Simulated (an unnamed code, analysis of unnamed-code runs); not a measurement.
# V_Cl (F centre) in NaCl (Fm-3m), charge 0, part 2 of 2

How does the lattice of NaCl (Fm-3m) respond to V_Cl (F centre) at charge 0, and which states lie at the filling edge? The model is a cell of 32 host atoms with 1 Cl taken out.

unnamed code; plane-wave PAW DFT, PBEsol; relaxation and single points of a defect supercell.

So far: Set-up; Relaxing the atoms, PBEsol.

### Step 3. Single point on the relaxed structure

Level of this step: plane-wave PAW DFT, PBEsol; single point of a neutral defect supercell on the structure relaxed with PBEsol (unnamed code).

This run also reports how far each state near the gap is spread, and the spin density at the nuclei.

q0_M1.point/input.yaml reads:

```yaml
crystal:
  checkpoint: "../q0_M1.relax_smeared.run"
  host: checkpoint
basis:
  ecutwfc: 420
  xc_grid: 2
hamiltonian:
  xc: pbesol
kpoints:
  mp_grid: { grid: [1, 1, 1] }
magnetization:
  spin_polarized: true
  initial_magnetization: 1
  spin_locking: { lock_magnetization: hard }
scf:
  occupations: { method: fermi_dirac, width: 0.01 }
  max_iter: 60
output:
  forces: true
  eigenvalues: true
  charged_corrections:
    epsilon: 2.57
    static_epsilon: 6.01
    defect_position: [0.5, 0.5, 0.5]
  eigenstates: { localisation: true }
  populations: true
  efg: {}
  band_densities: [{ bands: [v1, v1] }, { bands: [c1, c1] }]
  write_density: true
  write_potential: true
  volumetric_format: npy
checkpoint:
  read: "../q0_M1.relax_smeared.run"
  write: "../q0_M1.point.run"
  compress: false
  write_wavefunctions: false
  write_every: 100000
```

Command:

```sh
> dft run input.yaml --threads 4 --pin off --max-ram 7536MiB --backend cpu --events-out ev --progress --plain --runs-dir out
```

Numbers of over 12 decimals in the logs are rounded to 6 here.

Output:

```text
[...]
crystal.checkpoint: the structure is that of <dir>, a `relax` run, at its step 4: its result, under pbesol at a charge of 0 e; 31 atoms read, 0 with a starting moment; crystal.structure_sha256 for this input is
[...]
Crystal: 31 atoms, lattice volume = 702.464 Å³
Basis set: ecut = 420 eV, 13811 PW (Γ), exchange–correlation on 144×144×144 points (8 copies of the dense FFT grid, shifted against one another)
Bands: 156, of which v1, the nominal top of the filled ones, is band 125 counted from 1 (124 counted from 0)
Symmetry: 1 space group operations
[...]
k-points: 1
[...]
Starting moments: Σ|m| = 1 μB on 31 of 31 sites; this step starts from the density that it was given
[...]
SCF iter   1: F=—  HF=-39579.527558 eV  |F-HF|=—  |Δ(HF+E_count)|=         —  Δρ=9.05e-7 (↑8.67e-7 ↓9.05e-7)  dr2=2.53e-8  dr2_m=6.62e-11  M=1.000 μB ∫|m|=1.040 μB  β_m=0.30  ethr=3.22e-11  ⟨swp⟩=3.5  Hψ=775  notcnv=0
[...]
SCF iter   2: F=-39579.527558 eV  HF=-39579.527558 eV  |F-HF|=8.01e-9  |Δ(HF+E_count)|=   5.38e-9  Δρ=6.67e-7 (↑6.35e-7 ↓6.67e-7)  dr2=1.52e-8  dr2_m=4.21e-11  M=1.000 μB ∫|m|=1.040 μB  ethr=1.02e-11  ⟨swp⟩=6.0  Hψ=1286  notcnv=0
SCF 1 converged in 2 iterations: F = -39579.527558 eV  dr2 = 1.52e-8
[...]
SCF converged after 2 iterations
Magnetization: 1.0000 μB (125.0000 up, 124.0000 down)
Absolute magnetization: 1.0424 μB (∫|ρ↑−ρ↓|, with the PAW one-centre terms)
[...]
Per-site moments (μB) at R_I (Å): [(0.00205964, 1.154489), (0.00510173, 1.154969), (0.00205994, 1.154483), [... 28 left out ...]
Free energy (F): -39579.527558 eV
[...]
Internal energy: -39579.527558 eV  (E = F + TS)
E sigma→0 (E₀):  -39579.527558 eV
Fermi energy:    5.134878 (↑ 5.793252, ↓ 3.183078) eV
[...]
--- Forces (eV/Å), atoms counted from 1 ---
  atom   1  Na    -0.00254198    -0.00063255    -0.00032156
  atom   2  Na    -0.00045157    -0.00139480     0.00149759
  [... 3 atoms left out ...]
  atom   6  Na     0.00036097    -0.00190690     0.00088969
  atom   7  Na     0.00143956    -0.00135615     0.00039432
  [... 2 atoms left out ...]
  atom  10  Na     0.00267065    -0.00004142    -0.00024456
  [... 1 atom left out ...]
  atom  12  Na     0.00008038     0.00251798     0.00191700
  [... 2 atoms left out ...]
  atom  15  Na    -0.00154835     0.00142946    -0.00180924
  atom  16  Na     0.00118656    -0.00047996     0.00140936
  [... 3 atoms left out ...]
  atom  20  Cl    -0.00157193     0.00054588    -0.00015572
  [... 6 atoms left out ...]
  atom  27  Cl    -0.00066068    -0.00041420     0.00001141
  [... 1 atom left out ...]
  atom  29  Cl    -0.00225332     0.00052908     0.00008943
  atom  30  Cl    -0.00147611     0.00152091    -0.00088569
  [... 1 atom left out ...]
  max |Σ_I F_I| component: 5.38e-5 eV/Å
--- PAW observables at the nuclei: V_zz in 10²¹ V/m², potentials from the cell's mean, atoms counted from 1 ---
  [... 10 lines on atoms farther from the defect left out ...]
  atom   6  Na V_zz =    +0.444440   η = 0.0074   by run symmetry: allowed
            electrostatic potential = -974.857373 V   contact ρ = 5876.222565 e/Å³   contact ρ_s (e/Å³): all electrons +0.452666, valence +0.438054
  atom   7  Na V_zz =    +0.448207   η = 0.0073   by run symmetry: allowed
[...]
atom  10  Na V_zz =    +0.443640   η = 0.0093   by run symmetry: allowed
[...]
atom  12  Na V_zz =    +0.446040   η = 0.0070   by run symmetry: allowed
[...]
atom  15  Na V_zz =    +0.450246   η = 0.0092   by run symmetry: allowed
[...]
atom  16  Na V_zz =    +0.448601   η = 0.0078   by run symmetry: allowed
[...]
atom  20  Cl V_zz =    +0.624845   η = 0.2948   by run symmetry: allowed
[...]
atom  27  Cl V_zz =    +0.621195   η = 0.3006   by run symmetry: allowed
[...]
atom  29  Cl V_zz =    +0.620341   η = 0.3063   by run symmetry: allowed
[...]
atom  30  Cl V_zz =    +0.621021   η = 0.2990   by run symmetry: allowed
[...]
--- Band table (eV) ---
[...]
--- Löwdin populations: 31 sites ---
  site symbol       q [e]    m [muB]
     0     Na      8.3193     0.0072
     1     Na      8.3157     0.0057
  [... 3 atoms left out ...]
     5     Na      8.3973     0.1176
     6     Na      8.3975     0.1178
  [... 2 atoms left out ...]
     9     Na      8.3971     0.1173
  [... 1 atom left out ...]
    11     Na      8.3974     0.1177
  [... 2 atoms left out ...]
    14     Na      8.3974     0.1177
    15     Na      8.3974     0.1177
  [... 3 atoms left out ...]
    19     Cl      7.6486     0.0095
  [... 6 atoms left out ...]
    26     Cl      7.6486     0.0095
  [... 1 atom left out ...]
    28     Cl      7.6486     0.0095
    29     Cl      7.6486     0.0095
  [... 1 atom left out ...]
  spilling = 0.002863 (of n_electrons = 249.000000)
--- Band densities, each state counted as filled ---
  window                                       electrons  max residual (eV)  cut levels
  bands: [v1, v1]                    1.000000 + 1.000000             3.6e-4           0
  bands: [c1, c1]                    1.000000 + 1.000000             4.7e-4           0
```

It took 5.4 s on 4 threads of Intel Xeon Platinum 8488C (Sapphire Rapids), shared host; peak memory 1 GiB; 19 s of CPU time.

States next to the filling edge at the first k-point, on the run's own zero (eigenstates.tsv). The participation number counts the atoms that a state is spread over, of 31; bands count from 0.

```
spin  band  energy (eV)  occupation  participation  largest share on  share
down   118        0.681        1.00            7.3              Cl20   0.22
down   119        0.681        1.00            7.7              Cl22   0.19
down   120        0.681        1.00            7.2              Cl26   0.18
down   121        0.910        1.00           16.3              Cl25   0.09
down   122        0.910        1.00           15.8              Cl18   0.09
down   123        0.910        1.00           15.8              Cl27   0.09
down   124        5.445        0.00           19.8               Na7   0.08
down   125        7.223        0.00           21.4               Na7   0.07
down   126        8.228        0.00           13.8               Na6   0.15
down   127        8.229        0.00           14.7              Na12   0.12
down   128        8.230        0.00           15.3               Na7   0.12
  up   119        0.676        1.00            7.8              Cl22   0.19
  up   120        0.676        1.00            7.2              Cl26   0.18
  up   121        0.905        1.00           16.3              Cl25   0.10
  up   122        0.905        1.00           15.8              Cl18   0.09
  up   123        0.905        1.00           15.8              Cl27   0.09
  up   124        4.825        1.00           12.7               Na7   0.11
  up   125        6.762        0.00           27.8               Na7   0.05
  up   126        7.821        0.00           12.0               Na6   0.16
  up   127        7.823        0.00           12.9              Na10   0.13
  up   128        7.824        0.00           13.0               Na7   0.14
  up   129        8.480        0.00           18.8               Na1   0.10
```

Under PBEsol at the zone centre alone, the highest filled state is spin up, spread over 13 of 31 atoms, and the lowest empty one, 0.62 eV above it, is spin down, spread over 20 of 31 atoms.

Löwdin populations of the atoms near the centre, and their excess over far atoms of the same element, which can also hold differences between inequivalent host sites (the log counts sites from 0):

```
atom  distance from the centre (Å)  electrons  excess
Na16                          2.83      8.397   0.080
Na15                          2.83      8.397   0.080
Na10                          2.84      8.397   0.080
 Na7                          2.85      8.397   0.080
Na12                          2.85      8.397   0.080
 Na6                          2.85      8.397   0.080
Cl29                          3.93      7.649  -0.001
Cl30                          3.93      7.649  -0.001
```

The atoms' spheres hold 0.19 of the 1 μB, none over 0.02 μB.

Isotropic hyperfine couplings from the contact spin densities (Fermi contact term with core polarisation, no dipolar part), the largest:

```
atom  isotope  distance from the centre (Å)  contact spin density (e/Å³)  A (MHz)
 Na7     23Na                          2.85                        0.454     79.6
Na16     23Na                          2.83                        0.453     79.5
Na12     23Na                          2.85                        0.453     79.5
Na15     23Na                          2.83                        0.453     79.4
 Na6     23Na                          2.85                        0.453     79.4
Na10     23Na                          2.84                        0.451     79.0
Cl24     35Cl                          3.96                        0.656     42.6
Cl28     35Cl                          3.94                        0.656     42.6
Cl29     35Cl                          3.93                        0.656     42.6
Cl31     35Cl                          3.95                        0.655     42.6
```

Spin density in the ac plane at fractional y = 0.500, through the centre, with atoms of Na and Cl within 0.45 Å of it.

Values in units of 1e-2 e/Å³, 13 rows by 16 columns, each cell a mean:
```
 0.1  0.0  0.1  0.1  0.1  0.0  0.0  0.0  0.0  0.0  0.0  0.0  0.1  0.0  0.0  0.1
 0.0  0.1  0.1  0.1  0.0  0.0  0.0  0.0  0.1  0.1  0.1  0.1  0.1  0.0  0.0  0.0
 0.1  0.1  0.1 -0.1  0.0  0.2  0.0  0.1  0.2  0.2  0.2  0.1  0.0  0.1  0.1  0.0
 0.1  0.1  0.0  0.1  0.4  0.1  0.2  0.5  0.8  0.8  0.6  0.4  0.2  0.1  0.1  0.0
 0.0  0.0  0.0  0.1  0.1  0.3  0.8  1.4  1.7  1.7  1.3  0.7  0.3  0.1  0.0  0.0
 0.0  0.0  0.0  0.1  0.3  0.9  1.6  2.2  2.4  2.2  1.7  0.9  0.4  0.1  0.0  0.0
 0.0  0.0  0.1  0.2  0.6  1.4  2.1  2.5  2.6  2.2  1.5  0.7  0.3  0.1  0.0  0.0
 0.0  0.0  0.1  0.3  0.7  1.4  2.0  2.3  2.1  1.6  0.9  0.4  0.1  0.0  0.0  0.0
 0.0  0.0  0.1  0.2  0.4  0.9  1.4  1.5  1.2  0.8  0.3  0.1  0.2  0.0  0.0  0.1
 0.1  0.1  0.1  0.1  0.5  0.3  0.6  0.6  0.4  0.2  0.1  0.4  0.1 -0.1  0.1  0.1
 0.0  0.0  0.1  0.0  0.1  0.1  0.2  0.2  0.1  0.0  0.0  0.0 -0.1  0.1  0.1  0.1
 0.0  0.0  0.0  0.1  0.1  0.0  0.0  0.0  0.0  0.0  0.0  0.0  0.1  0.1  0.1  0.0
 0.1  0.0  0.0  0.1  0.1  0.0  0.0  0.0  0.0  0.0  0.0  0.1  0.1  0.1  0.0  0.1
```
Columns run along a (9.7 Å), rows up along c (9.7 Å). Atoms in or near the plane, at fractional coordinates: Na at (0.00, 0.50), Na at (0.25, 0.25), Na at (0.50, 0.00), Na at (0.75, 0.75), Cl at (0.00, 0.00), Cl at (0.25, 0.75), Cl at (0.75, 0.25).

Electrostatic potential energy in the ac plane at fractional y = 0.500, through the centre, with atoms of Na and Cl within 0.45 Å of it. With pseudopotentials it is smooth inside the atoms' cores, unlike the true potential.

Values in eV, 13 rows by 16 columns, each cell a mean:
```
-29   0   7   7   7   6   0 -27 -23   2   7   7   7   7  -3 -34
  5   7   7   6   3   4   4   3   5   7   7   5   3   4   4   3
  7   7   4 -21 -37 -12   6   7   7   7   4 -15 -36  -7   5   7
  7   7  -4 -41 -40  -5   7   7   7   6   0 -32 -34  -2   6   7
  5   5   3  -4   1   7   7   7   7   6   4   1   3   6   7   6
-21  -3   5   7   7   7   7   8   8   7   7   7   7   7   5  -6
-43  -4   6   7   7   7   7   8   8   8   7   7   7   6   0 -38
 -3   5   7   7   6   6   7   7   7   7   7   7   7   6   2  -7
  7   7   6   1  -7   1   5   7   7   7   6  -3 -15  -3   6   6
  7   6   1 -35 -46  -5   5   7   7   7  -2 -39 -47 -12   7   7
  7   6   0 -20 -12   4   7   7   7   6  -2 -24 -17   4   7   7
 -5   1   5   5   6   7   6   3  -1   2   5   6   7   7   7   3
-45 -14   6   7   7   7   2 -25 -42  -7   5   7   7   7   2 -32
```
Columns run along a (9.7 Å; values clipped at the 3rd and 97th percentile), rows up along c (9.7 Å). Atoms in or near the plane, at fractional coordinates: Na at (0.00, 0.50), Na at (0.25, 0.25), Na at (0.50, 0.00), Na at (0.75, 0.75), Cl at (0.00, 0.00), Cl at (0.25, 0.75), Cl at (0.75, 0.25).

Valence density in the ac plane at fractional y = 0.500, through the centre, with atoms of Na and Cl within 0.45 Å of it. It is the smooth field of the valence electrons, not physical close to the nuclei.

Ten steps, logarithmic in the rise over the least value, from '0' (0 e/Å³) to '9' (17 e/Å³), each cell a mean:
```
443100000003897300000001354
431000000002442000000001344
210000111110000000000001222
000002333210000000002210011
000023455320000000147741000
000135435310000000389940000
000235444310000000489720000
000134443100000000244200000
000122221000000000000000000
221001100000000000000000001
763000000000000000000000015
983000000000000000000000159
851000000000000000000000168
410000000000000000000000135
000000000000000000011111000
000000111000000000123432100
000002675100000001345542100
000016996100000002442442100
000027984000000013444531000
000014531000000012444320000
111101000000000001222100001
333200000000012100110000012
554210000000367510000000134
254200000002799610000001344
```
Columns run along a (9.7 Å), rows up along c (9.7 Å). Atoms in or near the plane, at fractional coordinates: Na at (0.00, 0.50), Na at (0.25, 0.25), Na at (0.50, 0.00), Na at (0.75, 0.75), Cl at (0.00, 0.00), Cl at (0.25, 0.75), Cl at (0.75, 0.25).

From the caveats of place-levels on the PBEsol run of this state at the zone centre alone, each cut to its opening words:

- charge 0 (1 μB): its only k-point is the zone centre, where a defect's energies can be off by tenths of an eV or more
- charge 0 (1 μB): flagged: stability check not made

### Step 4. Summary of results

```yaml
charge: 0
total_moment: 1.00 μB, locked in the input
energy_gained_in_the_first_finished_relaxation_of_this_state_as_set_up: 0.10 eV, from the randomly displaced start
largest_displacement_from_the_ideal_sites: 0.04 Å
atoms_nearest_to_the_centre: Na 2.83, Na 2.83, Na 2.84, Na 2.85, Na 2.85, Na 2.85 Å
highest_filled_state_at_the_first_k_point: spin up, spread over 13 of 31 atoms
lowest_empty_state_at_the_first_k_point: 0.62 eV above it, spin down, spread over 20 of 31 atoms
largest_contact_hyperfine_coupling: 80 MHz (23Na, Na7)
```

**Reading.** At charge 0 the cell relaxes by 0.10 eV from its start (a figure that depends in part on that start) in its first finished relaxation; after the last one (PBEsol) atoms stand up to 0.04 Å from the ideal sites; at the first k-point the highest filled state is spread over 13 of 31 atoms and the lowest empty one lies 0.62 eV above it. place-levels (PBEsol) holds charge 0 at 1 μB. The energy fell by 0.104 eV from the randomly displaced start; against the sites as typed, Na10 ends farthest off, by 0.04 Å, once the mean shift is taken out. Limits: sampling at the zone centre alone can move energies of charged and open-shell states by tenths of an eV or more in cells of this size; PBEsol makes the gap too small and tends to spread out bound carriers.

[Logs are printed without paths, hosts, clocks, repeated set-up lines and the standing remarks that a program may print on its own settings, such as how far it seeks lower states.]

[Hosts, paths, dates, database ids (printed as entryN), source tags and the programs' standing remarks are cut or masked in the printed files.]

[A defect's name tells the site on which it was built; relaxed atoms can leave that site.]

[For some hosts the program warned that the k-mesh of the response run may be too coarse for force constants and the static dielectric constant; such warnings are not shown here.]
